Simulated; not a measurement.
# From PBEsol to G0W0: V2O5 (layers cut from the bulk crystal), part 2 of 2

Aim: the quasiparticle gap of V2O5 (layers cut from the bulk crystal), starting from PBEsol.

PBEsol, then G0W0 on it, plane waves, PAW. Known limits of the many-body steps: finite bands, screening cutoff and k mesh; no spin-orbit coupling in G0W0; no spin polarisation; screening cutoff under 40 eV in some runs.

So far. Step 3 (Bands along the symmetry lines): Over mesh and path the gap is 2.293 eV, from k = (0.500, 0.500, 0.000) to k = (0.500, 0.400, 0.000). The least direct gap found is 2.302 eV, at k = (0.500, 0.450, 0.000). On the 4×4×1 mesh alone the same run gives 2.310 eV, so that mesh misses an edge of PBEsol: 2.310 − 2.293 = +0.017 eV. The program's warnings for this run: xc potential rough in thin density.

### 5. Spin-orbit coupling

This run has two-component orbitals with spin-orbit coupling.

This step: DFT, PBEsol with spin-orbit coupling, plane waves, PAW; PAW set soft_1.

File input.yaml:

```yaml
crystal:
  lattice:
    - [6.2321272406, 0.0138519239, 0.0]
    - [1.6050157544, 6.2422893518, 0.0]
    - [0.0, 0.0, 32.3]
  atoms:
    - { symbol: O, position: [0.6548563055, 0.8853358069, 0.4299229422] }
    - { symbol: O, position: [0.9652492083, 0.307019585, 0.4410496874] }
    - { symbol: O, position: [0.0088111111, 0.8787485282, 0.4777852016] }
    - { symbol: V, position: [0.7191148331, 0.8830084327, 0.4767225207] }
    - { symbol: V, position: [0.8686038878, 0.3376915269, 0.486295923] }
    - { symbol: O, position: [0.659620787, 0.1868788248, 0.4930962243] }
    - { symbol: O, position: [0.7583868568, 0.6100831308, 0.4948866658] }
    - { symbol: O, position: [0.3379892575, 0.5249390607, 0.5051133342] }
    - { symbol: O, position: [0.4367553273, 0.9481433666, 0.5069037757] }
    - { symbol: V, position: [0.2277722265, 0.7973306645, 0.513704077] }
    - { symbol: V, position: [0.3772612812, 0.2520137588, 0.5232774793] }
    - { symbol: O, position: [0.0875650032, 0.2562736632, 0.5222147984] }
    - { symbol: O, position: [0.131126906, 0.8280026064, 0.5589503126] }
    - { symbol: O, position: [0.4415198088, 0.2496863845, 0.5700770578] }
  periodic: [true, true, false]
kpoints:
  mp_grid: { grid: [4, 4, 1] }
  band_path:
    path:
      - [0.0, 0.0, 0.0]
      - [0.5, 0.0, 0.0]
      - [0.5, 0.5, 0.0]
      - [0.0, 0.5, 0.0]
      - [0.5, 0.4, 0.0]
      - [0.5, 0.45, 0.0]
    npoints: 1
hamiltonian:
  xc: pbesol
  pseudopotentials: { kind: paw_fr, paw: { folder: soft_1 }, xc_functional: pbe }
scf:
  occupations: { method: fixed }
  n_extra_bands: 16
magnetization:
  noncollinear: true
  spin_orbit: true
output:
  eigenvalues: true
  forces: true
  stress: true
  write_density: true
  write_potential: true
  elf: true
  volumetric_format: npy
```

Run with:

```sh
$ dft run input.yaml --threads 2 --pin off --max-ram 73728MiB --backend cuda --events-out ev --progress --plain --runs-dir out --devices 1 --max-vram 13GiB
```

Run time: 15 s. Hardware: 1 × NVIDIA H100 80GB HBM3 (shared by 6 runs) with 2 threads of AMD EPYC 7R13 (Zen 3), shared host; peak memory 2.9 GiB; 19 s of CPU time.

This step gave:

```yaml
gap: 2.292 eV
valence_top_at: S
conduction_bottom_at: k = (0.500, 0.400, 0.000)
least_direct_gap: 2.302 eV
cell_height: 32.3 Å
thickness_between_outer_atoms: 4.527 Å
ionisation_potential_top_face: 8.878 eV
electron_affinity_top_face: 6.586 eV
```

Over mesh and listed points the gap is 2.292 eV, from k = (0.500, 0.500, 0.000) to k = (0.500, 0.400, 0.000). The least direct gap found is 2.302 eV, at k = (0.500, 0.450, 0.000). On the 4×4×1 mesh alone the same run gives 2.310 eV, so that mesh misses an edge of PBEsol+SOC: 2.310 − 2.292 = +0.018 eV. PBEsol+SOC against PBEsol: 2.292 − 2.293 = −0.001 eV, with the same mesh, set of files (read in its fully relativistic form for the spin-orbit run) and cutoff, and both edges at the same k points. The spin-orbit run sees mesh and listed points alone, so its gap is an upper bound: the coupling can move an edge off these points, and the change over the zone, its sign included where it is small, is not known. The program's warnings for this run: xc potential rough in thin density.

### 6. Side by side

Each gap is the least one over the points named; times are wall times on shared hosts, not benchmarks. A G0W0 time includes the run's own self-consistent start. Runs with listed points see these and the mesh alone, so an edge that moves elsewhere is missed. Rows marked * are further runs, not shown as steps, whose inputs differ from the G0W0 step on the same start in the columns given; solver thresholds can differ too. Rows marked ? have an edge level that the program doubts. Symmetry makes (0.500, 0.500, 0.000) and (-0.500, -0.500, 0.000) one point.

| level | mesh | files, cutoff | bands summed, screening | points | gap (eV) | valence top | conduction bottom | least direct gap (eV) | time |
| --- | --- | --- | --- | --- | --- | --- | --- | --- | --- |
| PBEsol | 4×4×1 | soft_1 PAW, 420 eV | - | mesh and path | 2.293 | (0.500, 0.500, 0.000) | (0.500, 0.400, 0.000) | 2.302 | 16 s |
| PBEsol+SOC | 4×4×1 | soft_1 PAW, 420 eV | - | mesh and listed points | 2.292 | (0.500, 0.500, 0.000) | (0.500, 0.400, 0.000) | 2.302 | 15 s |
| G0W0@PBEsol*? | 4×4×1 | soft_1 PAW, 420 eV | 671, 36 eV | all 10 irreducible mesh points | 5.245 | (-0.500, -0.500, 0.000) | (-0.500, -0.500, 0.000) | 5.245 | 77 s |
| G0W0@PBEsol? | 4×4×1 | soft_1 PAW, 420 eV | 1550, 65 eV | all 10 irreducible mesh points | 4.867 | (-0.500, -0.500, 0.000) | (-0.500, -0.500, 0.000) | 4.867 | 2.7 min |

### 7. Summary of results

```
PBEsol gap over mesh and path                       : 2.293 eV, from k = (0.500, 0.500, 0.000) to k = (0.500, 0.400, 0.000)
G0W0@PBEsol gap over all 10 irreducible mesh points : 4.867 eV, direct, at k = (-0.500, -0.500, 0.000)
PBEsol+SOC gap over mesh and listed points          : 2.292 eV
GW settings                                         : 4×4×1 mesh, 1494 empty bands, screening to 65 eV, PAW set soft_1 files
known limits                                        : finite bands, screening cutoff and k mesh; no spin-orbit coupling in G0W0; no spin polarisation; screening cutoff under 40 eV in some runs
```

What this shows: Over all 10 irreducible mesh points the G0W0 gap is 4.867 eV, direct, at k = (-0.500, -0.500, 0.000). The PBEsol gap of this run on the mesh is 2.310 eV. The two states that bound the G0W0 gap lie that far apart at the start, so the correction of the gap is 4.867 − 2.310 = +2.557 eV. The valence state moves by −9.419 − (−8.878) = −0.541 eV and the conduction state by −4.552 − (−6.568) = +2.016 eV, on the run's own scale; how far single levels stand from their limit in bands is not shown. Over mesh and path, PBEsol puts the conduction bottom at k = (0.500, 0.400, 0.000), where no G0W0 correction was computed. The G0W0 gap over the whole zone is therefore not known from this run; at its settings it can only be equal to or under the 4.867 eV found, and no correction is carried over from another point. For the start itself the gap is 2.293 eV over mesh and path and 2.310 eV on the mesh of the G0W0 run. From 671 bands and 36 eV to 1550 bands and 65 eV the gap moves by 4.867 − 5.245 = −0.378 eV; bands and screening cutoff rise together, so their parts are not told apart. The states that bound the gap change along the series, so no limit is drawn and it is not known. PBEsol+SOC against PBEsol: 2.292 − 2.293 = −0.001 eV, with the same mesh, set of files (read in its fully relativistic form for the spin-orbit run) and cutoff, and both edges at the same k points. The spin-orbit run sees mesh and listed points alone, so its gap is an upper bound: the coupling can move an edge off these points, and the change over the zone, its sign included where it is small, is not known. What spin-orbit coupling does to the G0W0 levels was not computed, so no sum with the G0W0 gap is formed. For the G0W0 step: the program's warnings for this run: metallic iterate. The program marks 40 of the 80 corrected levels as in doubt (energies apart), among them the conduction bottom. For the further run with 671 bands on the 4×4×1 mesh, the program warns: metallic iterate. The G0W0 runs are scalar-relativistic. The runs have no spin polarisation, and the cell holds V; whether a magnetic state lies lower is not shown here. Where d states form a band edge, one-shot GW is known to depend on its start; the orbital character of the edges was not analysed here. No pair of G0W0 runs that differ in the mesh alone is shown (4×4×1 is a supercell whose nearest images lie 25 Å apart), so the error from the mesh is not known here. G0W0 is shown with one set of atomic data (soft_1 PAW), so the error from the files is not known here. A screening cutoff under 40 eV is crude: G0W0@PBEsol with 671 bands at 36 eV.

[Paths, hosts, dates, memory and timing lines, banners, echoed tables and standing remarks are left out of the program output.]

[Logs are printed without paths, hosts, clocks, repeated set-up lines and the standing remarks that a program may print on its own settings, such as how far it seeks lower states.]

[Runs of the session that timed out or met a known fault of the program may be left out.]

[Cells called generated may have been cut or substituted from an entry of the Crystallography Open Database or the Materials Project.]

[Hosts, paths, dates, database ids (printed as entryN), source tags and the programs' standing remarks are cut or masked in the printed files.]
